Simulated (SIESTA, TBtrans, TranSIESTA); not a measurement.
# Green-function transport: point contact of two Pt(111) tips, apexes (Pt and Pt) 3.16 Å apart as built, 3 x 3 cell (relaxed at zero bias, lead layers held), part 4 of 4

The experiment to be met: the conductance histogram of clean platinum break junctions at 4.2 K has a large peak at 1.4 to 1.8 G0, from contacts of one atom (Measurement of the conductance of a hydrogen molecule (2002), arXiv cond-mat/0208407). Aim: how much does the transmission of point contact of two Pt(111) tips, apexes (Pt and Pt) 3.16 Å apart as built, 3 x 3 cell (relaxed at zero bias, lead layers held) hang on the level of theory, and what does each level cost? The current runs along the third cell vector; the first and last atoms are layers of the leads.

SIESTA 5.4.2, TBtrans 5.4.2 and TranSIESTA 5.4.2; PBE, numerical atomic orbitals (SZP), PseudoDojo norm-conserving files converted to PSML; other levels are named step by step (the session's first sound run).

So far, transmission at the Fermi level: step 5 (T(E) at 0 V, case PBE, SZP, periodic) 0.953; step 7 (case basis SZ) 0.286; step 9 (case basis DZP) 1.02; step 11 (LDA PseudoDojo norm-conserving, case functional LDA) 0.999; step 12 (case transverse k mesh 1×1) 0.893.

## (13) Self-consistent junction, 0 V

This step: PBE, numerical atomic orbitals (SZP), PseudoDojo norm-conserving files converted to PSML; open system by non-equilibrium Green functions (TranSIESTA 5.4.2).

Changed here: open boundaries. A periodic run needs no contour and no self-energies in its cycle; at zero bias it agrees with the open one where the leads screen well.

The input, DEV.fdf:

```
SystemLabel DEV
NumberOfAtoms 71
NumberOfSpecies 1
%block ChemicalSpeciesLabel
  1 78 Pt
%endblock ChemicalSpeciesLabel
LatticeConstant 1.0 Ang
%block LatticeVectors
  8.421642 0.000000 0.000000
  4.210821 7.293356 0.000000
  0.000000 0.000000 25.851598
%endblock LatticeVectors
AtomicCoordinatesFormat Ang
%block AtomicCoordinatesAndAtomicSpecies
  0.000000 0.000000 1.146040 1
  1.403607 2.431119 1.146040 1
  2.807214 4.862237 1.146040 1
  2.807214 0.000000 1.146040 1
  4.210821 2.431119 1.146040 1
  5.614428 4.862237 1.146040 1
  5.614428 0.000000 1.146040 1
  7.018035 2.431119 1.146040 1
  8.421642 4.862237 1.146040 1
  1.403607 0.810373 3.438121 1
  2.807214 3.241491 3.438121 1
  4.210821 5.672610 3.438121 1
  4.210821 0.810373 3.438121 1
  5.614428 3.241491 3.438121 1
  7.018035 5.672610 3.438121 1
  7.018035 0.810373 3.438121 1
  8.421642 3.241491 3.438121 1
  9.825249 5.672610 3.438121 1
  2.807214 1.620746 5.730201 1
  4.210821 4.051864 5.730201 1
  5.614428 6.482983 5.730201 1
  5.614428 1.620746 5.730201 1
  7.018035 4.051864 5.730201 1
  8.421642 6.482983 5.730201 1
  8.421642 1.620746 5.730201 1
  9.825249 4.051864 5.730201 1
  11.228856 6.482983 5.730201 1
  4.219120 2.435909 7.860240 1
  5.615456 4.855817 7.859848 1
  7.012989 2.435222 7.859848 1
  5.616153 3.242489 9.884841 1
  5.614396 3.241475 13.661481 1
  4.219329 2.436028 15.684122 1
  5.613161 4.851469 15.683991 1
  7.008076 2.435404 15.683989 1
  2.807214 1.620746 17.829316 1
  4.210821 4.051864 17.829316 1
  5.614428 6.482983 17.829316 1
  5.614428 1.620746 17.829316 1
  7.018035 4.051864 17.829316 1
  8.421642 6.482983 17.829316 1
  8.421642 1.620746 17.829316 1
  9.825249 4.051864 17.829316 1
  11.228856 6.482983 17.829316 1
  0.000000 0.000000 20.121396 1
  1.403607 2.431119 20.121396 1
  2.807214 4.862237 20.121396 1
  2.807214 0.000000 20.121396 1
  4.210821 2.431119 20.121396 1
  5.614428 4.862237 20.121396 1
  5.614428 0.000000 20.121396 1
  7.018035 2.431119 20.121396 1
  8.421642 4.862237 20.121396 1
  1.403607 0.810373 22.413477 1
  2.807214 3.241491 22.413477 1
  4.210821 5.672610 22.413477 1
  4.210821 0.810373 22.413477 1
  5.614428 3.241491 22.413477 1
  7.018035 5.672610 22.413477 1
  7.018035 0.810373 22.413477 1
  8.421642 3.241491 22.413477 1
  9.825249 5.672610 22.413477 1
  2.807214 1.620746 24.705557 1
  4.210821 4.051864 24.705557 1
  5.614428 6.482983 24.705557 1
  5.614428 1.620746 24.705557 1
  7.018035 4.051864 24.705557 1
  8.421642 6.482983 24.705557 1
  8.421642 1.620746 24.705557 1
  9.825249 4.051864 24.705557 1
  11.228856 6.482983 24.705557 1
%endblock AtomicCoordinatesAndAtomicSpecies
XC.Functional GGA
XC.Authors PBE
PAO.BasisSize SZP
PAO.EnergyShift 0.01 Ry
PAO.SplitNorm 0.15
Mesh.Cutoff 300 Ry
ElectronicTemperature 300 K
Spin non-polarized
MaxSCFIterations 200
SCF.MustConverge true
SCF.DM.Tolerance 0.002
SCF.H.Tolerance 0.03 eV
TS.SCF.DM.Tolerance 0.0001
TS.SCF.H.Tolerance 2.205e-04 Ry
SCF.Mixer.Method Pulay
SCF.Mixer.Weight 0.05
SCF.Mixer.History 10
WriteMullikenPop 1
%block kgrid.MonkhorstPack
  4 0 0 0.0
  0 4 0 0.0
  0 0 2 0.0
%endblock kgrid.MonkhorstPack
%block TS.Elecs
  Left
  Right
%endblock TS.Elecs
%block TS.Elec.Left
  HS ELEC.TSHS
  chemical-potential Left
  semi-inf-direction -A3
  electrode-position 1
  bulk false
  Eta 0.0001 eV
  Out-of-core true
  tbt.Out-of-core false
%endblock TS.Elec.Left
%block TS.Elec.Right
  HS ELEC.TSHS
  chemical-potential Right
  semi-inf-direction +A3
  electrode-position end -1
  bulk false
  Eta 0.0001 eV
  Out-of-core true
  tbt.Out-of-core false
%endblock TS.Elec.Right
%block TS.ChemPots
  Left
  Right
%endblock TS.ChemPots
%block TS.ChemPot.Left
  mu V/2
  contour.eq
    begin
      C-Left
      T-Left
    end
%endblock TS.ChemPot.Left
%block TS.Contour.C-Left
  part circle
  from -120.0 eV + V/2 to -10 kT + V/2
  points 40
  method g-legendre
%endblock TS.Contour.C-Left
%block TS.Contour.T-Left
  part tail
  from prev to inf
  points 10
  method g-fermi
%endblock TS.Contour.T-Left
%block TS.ChemPot.Right
  mu -V/2
  contour.eq
    begin
      C-Right
      T-Right
    end
%endblock TS.ChemPot.Right
%block TS.Contour.C-Right
  part circle
  from -120.0 eV - V/2 to -10 kT - V/2
  points 40
  method g-legendre
%endblock TS.Contour.C-Right
%block TS.Contour.T-Right
  part tail
  from prev to inf
  points 10
  method g-fermi
%endblock TS.Contour.T-Right
TS.Elecs.Neglect.Principal true
TS.Contours.Eq.Pole 2.5 eV
%block TS.Contours.nEq
  neq
%endblock TS.Contours.nEq
%block TS.Contour.nEq.neq
  part line
  from -|V|/2 - 5 kT to |V|/2 + 5 kT
  delta 0.02 eV
  method mid-rule
%endblock TS.Contour.nEq.neq
SaveElectrostaticPotential true
DM.UseSaveDM true
SolutionMethod transiesta
TS.Voltage 0 eV
TS.SCF.dQ.Converge false
TS.Contours.nEq.Eta 0.005 eV
```

On the command line:

```console
OMP_NUM_THREADS=1 mpirun -n 8 siesta DEV.fdf > open.scf0.out
```

The log of the run:

```text
[...]
initatomlists: Number of atoms, orbitals, and projectors:     71   923  2272
siesta: k-grid: Number of k-points = 23
ts: Voltage                                         =    0.0000 Volts
Attempting to read DM, EDM from TSDE file... Failed...
Attempting to read DM from file... Failed...
InitMesh: MESH = 80 x 80 x 270 = 1728000
[...]
iscf     Eharris(eV)        E_KS(eV)     FreeEng(eV)     dDmax    Ef(eV) dHmax(eV)
[...]
ts-scf:   29  -252241.879915  -252241.945616  -252241.945616  0.000296 -3.442831  0.011756
ts-q:   302.894   483.392     2.717   482.115     4.814  0.293E+01
ts-scf:   30  -252242.203397  -252242.060059  -252242.060059  0.000440 -3.442831  0.004412
ts-q:   302.894   483.393     2.717   482.116     4.814  0.293E+01
ts-scf:   31  -252242.074698  -252242.066474  -252242.066474  0.000044 -3.442831  0.003955
ts-q:   302.893   483.392     2.717   482.115     4.814  0.293E+01
ts-scf:   32  -252242.034200  -252242.052086  -252242.052086  0.000064 -3.442831  0.001264
[...]
SCF Convergence by DM+H criterion
max |DM_out - DM_in|         :     0.0000641576
max |H_out - H_in|      (eV) :     0.0012643000
     Q(TS) - Q(dev)          :     2.9298286896
SCF cycle converged after 32 iterations
Total charge                  [Q]  :   1280.92983
Excess charge                [dQ]  :  2.92983E+00
siesta:         Total = -252197.634426
siesta:         Fermi =      -3.442831
dhscf: Vacuum level (max, mean) =    0.436822   -0.328029 eV
Job completed
```

The job ended after 32 min (8 MPI ranks of Arm Neoverse N1, shared host; peak memory 2.2 GiB).

The run finished with changed settings (negf = true); it serves as a test.

The cycle met its tolerances with 2.9 electrons too many, so this case is not a sound solution and its transmission is not used. The charge balance is the check that shows it.

## (14) Transmission at zero bias

This step: PBE, numerical atomic orbitals (SZP), PseudoDojo norm-conserving files converted to PSML; open system by non-equilibrium Green functions (TBtrans 5.4.2).

The input, TBT.fdf:

```
TS.Voltage 0 eV
%block TBT.k
  4 0 0 0.0
  0 4 0 0.0
  0 0 1 0.0
%endblock TBT.k
%block TBT.Contour.line
  from -1.02 eV to 1.02 eV
  delta 0.04 eV
  method mid-rule
%endblock TBT.Contour.line
TBT.T.Bulk true
TBT.DOS.Gf true
TBT.T.Eig 5
TBT.Elecs.Eta 0.0001 eV
%include DEV.fdf
```

On the command line:

```console
OMP_NUM_THREADS=1 mpirun -n 8 tbtrans TBT.fdf > open.tbt0.out
```

The log of the run:

```text
[set-up: chosen lines alone; mixer, timer, moment and ruler lines and repeats of a warning are left out throughout]
                           *  WELCOME TO TBtrans  *
reinit: Reading from file TBT.fdf
reinit: System Label: DEV
tbt: Number of transport k-points = 10
tbt: Electronic temperature (reference)             =  300.0000 K
tbt: No applied bias
tbt:           >> Electrodes <<
tbt: >> Left
tbt:   Chemical shift                               =    0.000000 eV
tbt:   Electronic temperature                       =  300.000000 K
tbt:   Electrode self-energy imaginary Eta          =  0.1000E-03 eV
tbt: >> Right
tbt:   Chemical shift                               =    0.000000 eV
tbt:   Electronic temperature                       =  300.000000 K
tbt:   Electrode self-energy imaginary Eta          =  0.1000E-03 eV
ts:              >> TBtrans contour <<
 Left principal cell is perfect!
 Right principal cell is perfect!
Region (17): [A]-device
  [ 28 -- 44 ]
  [ 1 -- 27 ]
  [ 28 -- 31 ]
  [ 45 -- 71 ]
  [ 32 -- 44 ]
Region (2): [TRI] device region
tbt: [memory] sum of electrode and sparse: 31.225 MB
tbt: Estimated file size of DEV.TBT.nc: 1.822 MB
[...]
Currents (ensure entire Fermi function window):
Left -> Right, V [V] / I [A]:  0.00000     V /  0.00000     A
Left -> Right, V [V] / P [W]:  0.00000     V /  0.00000     W
```

The job ended after 8.8 min (8 MPI ranks; peak memory 0.82 GiB).

The run finished with changed settings (negf = true); it serves as a test.

The cycle met its tolerances with 2.9 electrons too many, so this case is not a sound solution and its transmission is not used. The charge balance is the check that shows it.

Side by side:

```
                       quantity  this run  sound run  difference
transmission at the Fermi level    1.2188    0.95339       0.265
               conductance (G₀)    1.2219     1.0058       0.216
```

One result that differs is the transmission at the Fermi level, 1.22 against 0.953.

## (15) The ladder of levels

This step: transmission of one junction over levels of basis, functional and code, with cost (SIESTA post-processed).

The levels are set side by side. They share one geometry, unless a row names other leads, so they differ by the settings that each row names.

Times from shared hosts; unsound rungs are left out. Ladder, by row:

```
                level  program  T at E_F, sum over listed spins  conductance (G0)  r.m.s. of T(E) from the first row  core-minutes, all zero-bias steps
   PBE, SZP, periodic  TBtrans                           0.9534             1.006                                  0                              200.8
             basis SZ  TBtrans                           0.2855            0.3142                             0.4206                              102.8
            basis DZP  TBtrans                            1.024             1.052                            0.02319                              561.4
       functional LDA  TBtrans                           0.9989             1.046                             0.0177                              196.2
transverse k mesh 1×1  TBtrans                           0.8925             1.004                             0.1862                              158.9
```

1e-10 stands for smaller values and for energies where a level's lead has no channel. The transmission by energy, zero at the Fermi level:

```
energy (eV)  PBE, SZP, periodic  basis SZ  basis DZP  functional LDA  transverse k mesh 1×1
     -1.000               0.235     0.225      0.197           0.242                  0.110
     -0.840               0.227     0.189      0.200           0.223                  0.436
     -0.720               0.298     0.217      0.300           0.297                  0.485
     -0.560               0.473     0.192      0.470           0.508                  0.436
     -0.440               0.366     0.230      0.364           0.373                  0.411
     -0.280               0.502     0.171      0.522           0.501                  0.495
     -0.160               0.568     0.201      0.555           0.577                  0.590
     -0.040                1.07     0.337       1.12            1.11                  0.780
      0.000               0.953     0.286       1.02           0.999                  0.893
      0.040                1.19     0.384       1.23            1.24                   1.41
      0.160               0.828     0.231      0.853           0.853                  0.790
      0.280               0.783     0.248      0.800           0.797                  0.985
      0.440               0.696     0.223      0.721           0.697                  0.804
      0.560               0.670     0.211      0.691           0.681                  0.615
      0.720               0.710     0.213      0.732           0.715                  0.482
      0.840               0.699     0.258      0.718           0.700                  0.427
      1.000               0.705     0.273      0.725           0.707                  0.388
```

## (16) What came out

```json
{
 "conductance, PBE, SZP, periodic": "1.01 G₀",
 "conductance, basis SZ": "0.314 G₀",
 "conductance, basis DZP": "1.05 G₀",
 "conductance, functional LDA": "1.05 G₀",
 "conductance, transverse k mesh 1×1": "1.00 G₀",
 "largest force component left on a free atom in the relaxation shown, at its settings": "0.0296 eV/Å"
}
```

**Reading.** With T(E) at one k-point, a test of sampling and no level, the conductance is 1.00 G0. The conductance is 1.05 G0 by basis DZP and spans 0.314 (basis SZ) to 1.05 G0 (basis DZP) over the 4 levels of the ladder counted here; side tests aren't counted. So the choice decides the result. Against the experiment, the case PBE, SZP, periodic gives 1.01 G0, which is lower; 0 of the 5 cases fall between 1.4 and 1.8 G0. A histogram averages over many geometries, of which this is one. Among rungs that give a conductance the cost spans 103 to 561 core-minutes on shared hosts, where costs within about 30 % count as alike and the number of cycles enters too; among the ladder's rungs the cheapest within 10 % of the conductance by PBE, SZP, periodic is transverse k mesh 1×1, functional LDA or PBE, SZP, periodic, a match at the Fermi level that need not hold over the whole curve. The lower face lies in the electrode layer itself, so the junction's own Hamiltonian is kept there and the leads enter by their self-energies alone. In the case functional LDA T(E) doesn't run one way near the Fermi level; it lies from 0.83 to 1.2 within 0.08 eV. T(E) is not on one transverse mesh throughout (4×4 and 1×1), so differences between cases hold the meshes' errors too. After the relaxation the apexes stand 3.78 Å apart. Spin-orbit coupling is left out. Of the session's 20 records, 6 are not shown: repeated electrode runs and relaxations, cycles of the same form as earlier ones, some side tests of settings, or summaries that rest on unsound runs.

[Logs are printed without paths, hosts, clocks, repeated set-up lines and the standing remarks that a program may print on its own settings, such as how far it seeks lower states.]

[Hosts, paths, dates, database ids (printed as entryN), source tags and the programs' standing remarks are cut or masked in the printed files.]

[The hand estimate by Mott's formula is printed only where it lies within 25 % of the full integral.]
